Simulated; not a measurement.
# Quasiparticle gap of TiNCl (layers cut from the bulk crystal), part 2 of 2

How far does one-shot GW move the PBEsol gap of TiNCl (layers cut from the bulk crystal)?

PBEsol, then G0W0 on it, plane waves, PAW. Known limits of the many-body steps: not at the basis limit; coarse mesh for a sheet.

So far. Step 3 (Bands along the symmetry lines): The gap is direct, at Γ.

**4. One-shot GW**

G0W0 replaces the xc potential by the self-energy, built once from these orbitals. Only a window of levels is corrected, while the sums run over the empty bands that the input names. This step takes PAW set soft_1 files.

This step: G0W0 on PBEsol, plane waves, PAW; PAW set soft_1.

input.yaml reads:

```yaml
crystal:
  lattice:
    - [3.2132973075, 0.0, 0.0]
    - [0.0, 3.9022373204, 0.0]
    - [0.0, 0.0, 33.5]
  atoms:
    - { symbol: Cl, position: [0.0, 0.0, 0.4228414415] }
    - { symbol: Ti, position: [0.5, 0.0, 0.477159103] }
    - { symbol: "N", position: [0.5, 0.5, 0.4883901801] }
    - { symbol: "N", position: [0.0, 0.0, 0.5116098199] }
    - { symbol: Ti, position: [0.0, 0.5, 0.522840897] }
    - { symbol: Cl, position: [0.5, 0.5, 0.5771585585] }
  periodic: [true, true, false]
kpoints:
  mp_grid: { grid: [6, 4, 1] }
hamiltonian:
  xc: pbesol
  pseudopotentials: { kind: paw, paw: { folder: soft_1 }, xc_functional: pbe }
scf:
  occupations: { method: fixed }
  convergence: { dr2_threshold: 1.0e-10 }
gw:
  n_empty_bands: 499
  ecut_chi: 65.0
  qp_bands: [v2, c2]
  qp_kpoints: band_edges
  screening: { model: contour_deformation }
```

Started as:

```
dft run input.yaml --threads 4 --pin off --max-ram 17510MiB --backend cpu --events-out ev --progress --plain --runs-dir out
```

Numbers of over 12 decimals in the logs are rounded to 6 here.

What it wrote:

```text
[...]
Crystal: 6 atoms, lattice volume = 420.058 Å³
Basis set: ecut = 420 eV, 8329 PW (Γ)
Bands: 30, of which v1, the nominal top of the filled ones, is band 24 counted from 1 (23 counted from 0)
Symmetry: 8 space group operations
[...]
k-points: 12 of 24
[...]
SCF iter   1: F=—  HF=-7843.643743 eV  |F-HF|=—  |Δ(HF+E_count)|=         —  Δρ=7.56e-2  dr2=3.14e1  ethr=3.10e-3  ⟨swp⟩=8.1  Hψ=2054  notcnv=0  defer=46
[...]
SCF iter  15: F=-7836.178687 eV  HF=-7836.178687 eV  |F-HF|=1.38e-10  |Δ(HF+E_count)|=  2.62e-10  Δρ=9.91e-8  dr2=4.42e-11  ethr=1.00e-12  ⟨swp⟩=15.5  Hψ=2242  notcnv=0
SCF 1 converged in 15 iterations: F = -7836.178687 eV  dr2 = 4.42e-11
[...]
G₀W₀ screening: q 1/12
[... further progress lines ...]
SCF converged after 15 iterations
Free energy (F): -7836.178687 eV
[...]
Internal energy: -7836.178687 eV  (E = F + TS)
E sigma→0 (E₀):  -7836.178687 eV
Fermi energy:    -6.376511 eV
[...]
--- Band table (eV; the first three rows and the last of 12) ---
  k-point 0: bands = [... 20 lower, -8.6410, -8.1443, -7.2740, -6.3765, -5.8405, -4.6114, -4.2680, -4.1056, ... 2 higher]
  k-point 1: bands = [... 20 lower, -8.3370, -8.1181, -7.9863, -7.7692, -4.8577, -4.6146, -4.6030, -4.1421, ... 2 higher]
  k-point 2: bands = [... 20 lower, -8.3567, -8.3567, -8.0250, -8.0250, -4.9284, -4.9284, -4.0425, -4.0425, ... 2 higher]
  k-point 11: bands = [... 20 lower, -8.9081, -8.9081, -8.5471, -8.5471, -4.3159, -4.3159, -4.1527, -4.1527, ... 2 higher]
--- G₀W₀: contour deformation, 7 samples at zero and on the imaginary axis and 1 off it, 24 q-points, 499 empty bands' worth ---
  eigenvalues of the whole cell's RPA ε∞ on this k-mesh (on a slab, of 1 + 4πα/V) = 1.1749, 2.8290, 9.2121; static W/v taken at q = 0 is 0.408393
  bands read: the sum over 523 bands ends inside a degenerate multiplet in 6 slots, whose members it reads at an even weight; the widest, k=2: bands 523 to 524 (counted from 1) at 1/2 each
  gw.qp_kpoints: band_edges: 4 of 12 stored k-points solved, in 1 pass; an edge of the gap read off the rows below is read off those points alone
    valence top: of the k-points left out ik 3 came nearest to being solved in a further pass, in band 24 (counted from 1, as in the quasiparticle table): it holds the edge there only if its correction is more favourable than any solved in that band by at least 1.028 eV; those differ by 0.669 eV
    conduction bottom: of the k-points left out ik 3 came nearest to being solved in a further pass, in band 25 (counted from 1, as in the quasiparticle table): it holds the edge there only if its correction is more favourable than any solved in that band by at least 0.745 eV; those differ by 0.096 eV
  `?` marks the rows in doubt; gw_qp.tsv's column doubts and the gw_qp event give each row's grounds
    ik  band        ε_KS         Σx   Σc(E_QP)       V_xc       Z   E_QP_lin       E_QP  E_QP is
     0    23     -7.2740   -21.3213     2.7544   -18.4230  0.6178    -7.4228    -7.4179  root
     0    24     -6.3765   -21.4503     2.2022   -19.5706  0.6129    -6.0707    -6.0540  root
     0    25     -5.8405   -13.4341    -5.6126   -20.6719  0.6046    -4.6176    -4.2153  root ?
     0    26     -4.6114   -13.5556    -6.5073   -21.6705  0.5889    -3.3225    -3.0037  root ?
     2    23     -8.0250   -21.1934     3.0304   -17.8161  0.6132    -8.4179    -8.3720  root
     2    24     -8.0250   -21.1934     3.0304   -17.8161  0.6132    -8.4179    -8.3720  root
     2    25     -4.9284   -13.0764    -6.2729   -20.8782  0.5923    -3.7156    -3.3994  root ?
     2    26     -4.9284   -13.0764    -6.2729   -20.8782  0.5923    -3.7156    -3.3994  root ?
     7    23     -7.8150   -20.9274     2.8224   -18.1422  0.6044    -7.7781    -7.7778  root
     7    24     -7.7039   -21.1943     2.9341   -18.2569  0.6047    -7.7072    -7.7072  root
     7    25     -4.9518   -13.5869    -5.7413   -20.9123  0.5973    -3.7526    -3.3678  root ?
     7    26     -4.7314   -13.2153    -6.1503   -20.9029  0.5917    -3.5369    -3.1941  root ?
    10    23     -7.7071   -20.8657     2.8528   -18.1197  0.6037    -7.6028    -7.6003  root
    10    24     -7.7071   -20.8657     2.8528   -18.1197  0.6037    -7.6028    -7.6003  root
    10    25     -4.7326   -13.4180    -5.9542   -20.9588  0.5929    -3.5221    -3.1461  root ?
    10    26     -4.7326   -13.4180    -5.9542   -20.9588  0.5929    -3.5221    -3.1461  root ?
```

Elapsed: 9.7 min, on 4 threads of Arm Neoverse N1, shared host; peak memory 3.5 GiB.

This step gave:

```
bands summed                                 : 523
plane waves in the screening matrix          : 505
q-points in the mesh                         : 24
G0W0 gap on the mesh                         : 1.839 eV
k of the valence top                         : 0, 0, 0
k of the conduction bottom                   : 0, 0, 0
starting gap on the mesh                     : 0.5360 eV
Z at the valence top                         : 0.6129
Z at the conduction bottom                   : 0.6046
least direct G0W0 gap on the computed points : 1.839 eV
```

The gap on the mesh goes from 0.54 eV to 1.84 eV, a correction of +1.30 eV. The program marks an edge row as in doubt. Between the two edge states, bare exchange in place of the xc potential would open the gap by 9.12 eV, and correlation takes back 7.81 eV.

Limits: finite bands, cutoff and mesh; coarse mesh for a sheet. v1 is the top filled band, c1 the lowest empty one. The levels before and after the correction (eV, zero at the valence-band top of each column):

|  | conduction bottom | valence top |
| --- | --- | --- |
| Kohn-Sham | 0.54 | 0.00 |
| G0W0 | 1.84 | 0.00 |

|  | level | occupation | energy (eV) |
| --- | --- | --- | --- |
| Kohn-Sham | Γ v2 | 2 | -0.897 |
| Kohn-Sham | Γ v1 | 2 | 0.000 |
| Kohn-Sham | Γ c1 | 0 | 0.536 |
| Kohn-Sham | Γ c2 | 0 | 1.765 |
| G0W0 | Γ v2 | 2 | -1.364 |
| G0W0 | Γ v1 | 2 | 0.000 |
| G0W0 | Γ c1 | 0 | 1.839 |
| G0W0 | Γ c2 | 0 | 3.050 |

How the two edges are built up, in eV (the quasiparticle level is the starting level plus Σx plus Σc less Vxc):

| run | edge | start | Σx | Σc | Vxc | Z | QP |
| --- | --- | --- | --- | --- | --- | --- | --- |
| G0W0 | valence top | -6.38 | -21.45 | 2.20 | -19.57 | 0.61 | -6.05 |
| G0W0 | conduction bottom | -5.84 | -13.43 | -5.61 | -20.67 | 0.60 | -4.22 |

**5. What spin-orbit coupling does to the gap**

The many-body steps leave out spin-orbit coupling, so its effect is taken from a two-component run, with twice the bands.

This step: DFT, PBEsol with spin-orbit coupling, plane waves, PAW; PAW set soft_1.

input.yaml reads:

```yaml
crystal:
  lattice:
    - [3.2132973075, 0.0, 0.0]
    - [0.0, 3.9022373204, 0.0]
    - [0.0, 0.0, 33.5]
  atoms:
    - { symbol: Cl, position: [0.0, 0.0, 0.4228414415] }
    - { symbol: Ti, position: [0.5, 0.0, 0.477159103] }
    - { symbol: "N", position: [0.5, 0.5, 0.4883901801] }
    - { symbol: "N", position: [0.0, 0.0, 0.5116098199] }
    - { symbol: Ti, position: [0.0, 0.5, 0.522840897] }
    - { symbol: Cl, position: [0.5, 0.5, 0.5771585585] }
  periodic: [true, true, false]
kpoints:
  mp_grid: { grid: [8, 6, 1] }
  band_path:
    path: [[0, 0, 0], [0.5, 0, 0], [0.5, 0.5, 0], [0, 0.5, 0], [0, 0, 0]]
    npoints: 10
hamiltonian:
  xc: pbesol
  pseudopotentials: { kind: paw_fr, paw: { folder: soft_1 }, xc_functional: pbe }
scf:
  occupations: { method: fermi_dirac, width: 0.02 }
  n_extra_bands: 12
magnetization:
  noncollinear: true
  spin_orbit: true
output:
  eigenvalues: true
  forces: true
  stress: true
```

What it wrote:

```text
[...]
non-collinear run that drives no moment, with spin-orbit: no starting moment large enough to seed its density (crystal.atoms[].spin), no starting occupations that ask for one, no magnetisation constraint and no magnetic field, so the semilocal B_xc is pinned to zero
Crystal: 6 atoms, lattice volume = 420.058 Å³
Basis set: ecut = 420 eV, 8329 PW (Γ), exchange–correlation on 48×54×450 points (8 copies of the dense FFT grid, shifted against one another)
Bands: 60, of which v1, the nominal top of the filled ones, is band 48 counted from 1 (47 counted from 0)
Symmetry: 8 space group operations + 8 with time reversal
[...]
k-points: 20 of 48
Projection manifold: j_resolved (fully-relativistic pseudo-atomic orbitals)
[...]
SCF iter   1: F=—  HF=-7843.802585 eV  |F-HF|=—  |Δ(HF+E_count)|=         —  Δρ=7.55e-2  dr2=3.14e1  dr2_m=0.00e0 (ungated)  ethr=3.10e-3  |M|=0.00e0 ∫|m|=0.00e0 μB  |m|>n=0.0e0 m-floor=0.0e0 τ_xc=0.0e0  β_m=0.30  ⟨swp⟩=11.7  Hψ=4280  notcnv=0  defer=12
[...]
spin=Noncollinear: Resta preconditioning applied to the charge; magnetization (m_x, m_y, m_z) channels mix plain (no charge-response kernel on spin).
SCF iter   2: F=—  HF=-7836.599366 eV  |F-HF|=—  |Δ(HF+E_count)|=    7.20e0  Δρ=1.68e-2  dr2=1.04e0  dr2_m=0.00e0 (ungated)  ethr=3.10e-3  |M|=0.00e0 ∫|m|=0.00e0 μB  |m|>n=0.0e0 m-floor=0.0e0 τ_xc=0.0e0  β_m=0.30  ⟨swp⟩=5.2  Hψ=1724  notcnv=0  defer=94
[...]
SCF iter  10: F=-7836.324856 eV  HF=-7836.324856 eV  |F-HF|=1.03e-8  |Δ(HF+E_count)|=   1.58e-7  Δρ=2.11e-6  dr2=1.97e-8  dr2_m=0.00e0 (ungated)  ethr=2.08e-10  |M|=0.00e0 ∫|m|=0.00e0 μB  |m|>n=0.0e0 m-floor=0.0e0 τ_xc=0.0e0  ⟨swp⟩=18.8  Hψ=4150  notcnv=0
SCF 1 converged in 10 iterations: F = -7836.324856 eV  dr2 = 1.97e-8
[...]
SCF converged after 10 iterations
Magnetization: |M| = 0.0000 μB,  M = (+0.0000, +0.0000, +0.0000) μB
Absolute magnetization: 0.0000 μB (∫|m|)
  site 0: m = (+0.0000, +0.0000, +0.0000) μB, |m| = 0.0000 μB  (R = 1.00 Å)
  site 1: m = (+0.0000, +0.0000, +0.0000) μB, |m| = 0.0000 μB  (R = 0.82 Å)
  site 2: m = (+0.0000, +0.0000, +0.0000) μB, |m| = 0.0000 μB  (R = 0.82 Å)
  site 3: m = (+0.0000, +0.0000, +0.0000) μB, |m| = 0.0000 μB  (R = 0.82 Å)
  site 4: m = (+0.0000, +0.0000, +0.0000) μB, |m| = 0.0000 μB  (R = 0.82 Å)
  site 5: m = (+0.0000, +0.0000, +0.0000) μB, |m| = 0.0000 μB  (R = 1.00 Å)
Free energy (F): -7836.324856 eV
[...]
Internal energy: -7836.324856 eV  (E = F + TS)
E sigma→0 (E₀):  -7836.324856 eV
Entropy (-TS):   -0.000000 eV (-0.000 meV/atom)
Fermi energy:    -6.094892 eV
[...]
--- Forces (eV/Å), atoms counted from 1 ---
  atom   1  Cl     0.00000000    -0.00000000    -0.06269118
  atom   2  Ti     0.00000000     0.00000000    -0.02817577
  atom   3  N      0.00000000    -0.00000000    -0.00705940
  atom   4  N     -0.00000000     0.00000000     0.00705940
  atom   5  Ti    -0.00000000    -0.00000000     0.02817577
  atom   6  Cl    -0.00000000     0.00000000     0.06269118
  max |Σ_I F_I| component: 0.00e0 eV/Å
--- 2D stress c σ (N/m, compression-positive) ---
        1.417676       0.000000       0.000000
        0.000000       1.390712       0.000000
        0.000000       0.000000       0.000000
  P = ½ c Tr σ = 1.4042 N/m
--- Band table (eV; the first three rows and the last of 20) ---
  k-point 0: bands = [... 44 lower, -7.2667, -7.2667, -6.3617, -6.3617, -5.8281, -5.8281, -4.6001, -4.6001, ... 8 higher]
  k-point 1: bands = [... 44 lower, -7.5863, -7.5863, -7.2802, -7.2802, -5.2674, -5.2674, -4.5058, -4.5058, ... 8 higher]
  k-point 2: bands = [... 44 lower, -8.0889, -8.0889, -7.8849, -7.8849, -4.8217, -4.8217, -4.7241, -4.7241, ... 8 higher]
  k-point 19: bands = [... 44 lower, -8.5436, -8.5436, -8.5436, -8.5436, -4.3039, -4.3039, -4.3039, -4.3039, ... 8 higher]
```

It took 2.7 min on 4 threads; peak memory 2.1 GiB; 10 min of CPU time.

Numbers from this step:

* filled bands: 48
* gap: 0.5336 eV
* valence top at: Γ
* conduction bottom at: Γ
* least direct gap: 0.5336 eV
* cell height: 33.5 Å
* thickness between outer atoms: 5.170 Å
* ionisation potential (top face): 6.362 eV
* electron affinity (top face): 5.828 eV

The gap is that of PBEsol.

With spin-orbit coupling the PBEsol gap goes from 0.529 eV to 0.534 eV, a change no larger than that of the mesh.

**6. What came out**

```
PBEsol gap                 : 0.53 eV, direct
G0W0 gap on the mesh       : 1.84 eV, from k = Γ to k = Γ
with the spin-orbit change : 1.84 eV
GW settings                : 6×4×1 mesh, 499 empty bands, screening to 65 eV, PAW set soft_1 files
known limits               : not at the basis limit; coarse mesh for a sheet
```

What this shows: The correction moves the gap on the mesh from 0.54 eV to 1.84 eV (+1.30 eV): the valence edge shifts by +0.32 eV and the conduction edge by +1.63 eV on the run's own scale; in a sheet such absolute shifts are far from their band limit. Z is 0.61 and 0.60 at the edges, low enough that weight is lost to satellites. The GW step took 9.7 min, about 32 times the 18 s of the PBEsol step. Bands and cutoff are finite, so the gap is not at the basis limit. The miss can reach some tenths of an eV and take either sign; the mesh is an error of its own. The mesh in the plane is coarse for a sheet; gap and any exciton binding can still move on denser ones. The program marks a band-edge row as in doubt, so the gap is less sure than its digits.

[Paths, hosts, dates, memory and timing lines, banners, echoed tables and standing remarks are left out of the program output.]

[Logs are printed without paths, hosts, clocks, repeated set-up lines and the standing remarks that a program may print on its own settings, such as how far it seeks lower states.]

[Runs of the session that timed out or met a known fault of the program may be left out.]

[Cells called generated may have been cut or substituted from an entry of the Crystallography Open Database or the Materials Project.]

[Hosts, paths, dates, database ids (printed as entryN), source tags and the programs' standing remarks are cut or masked in the printed files.]
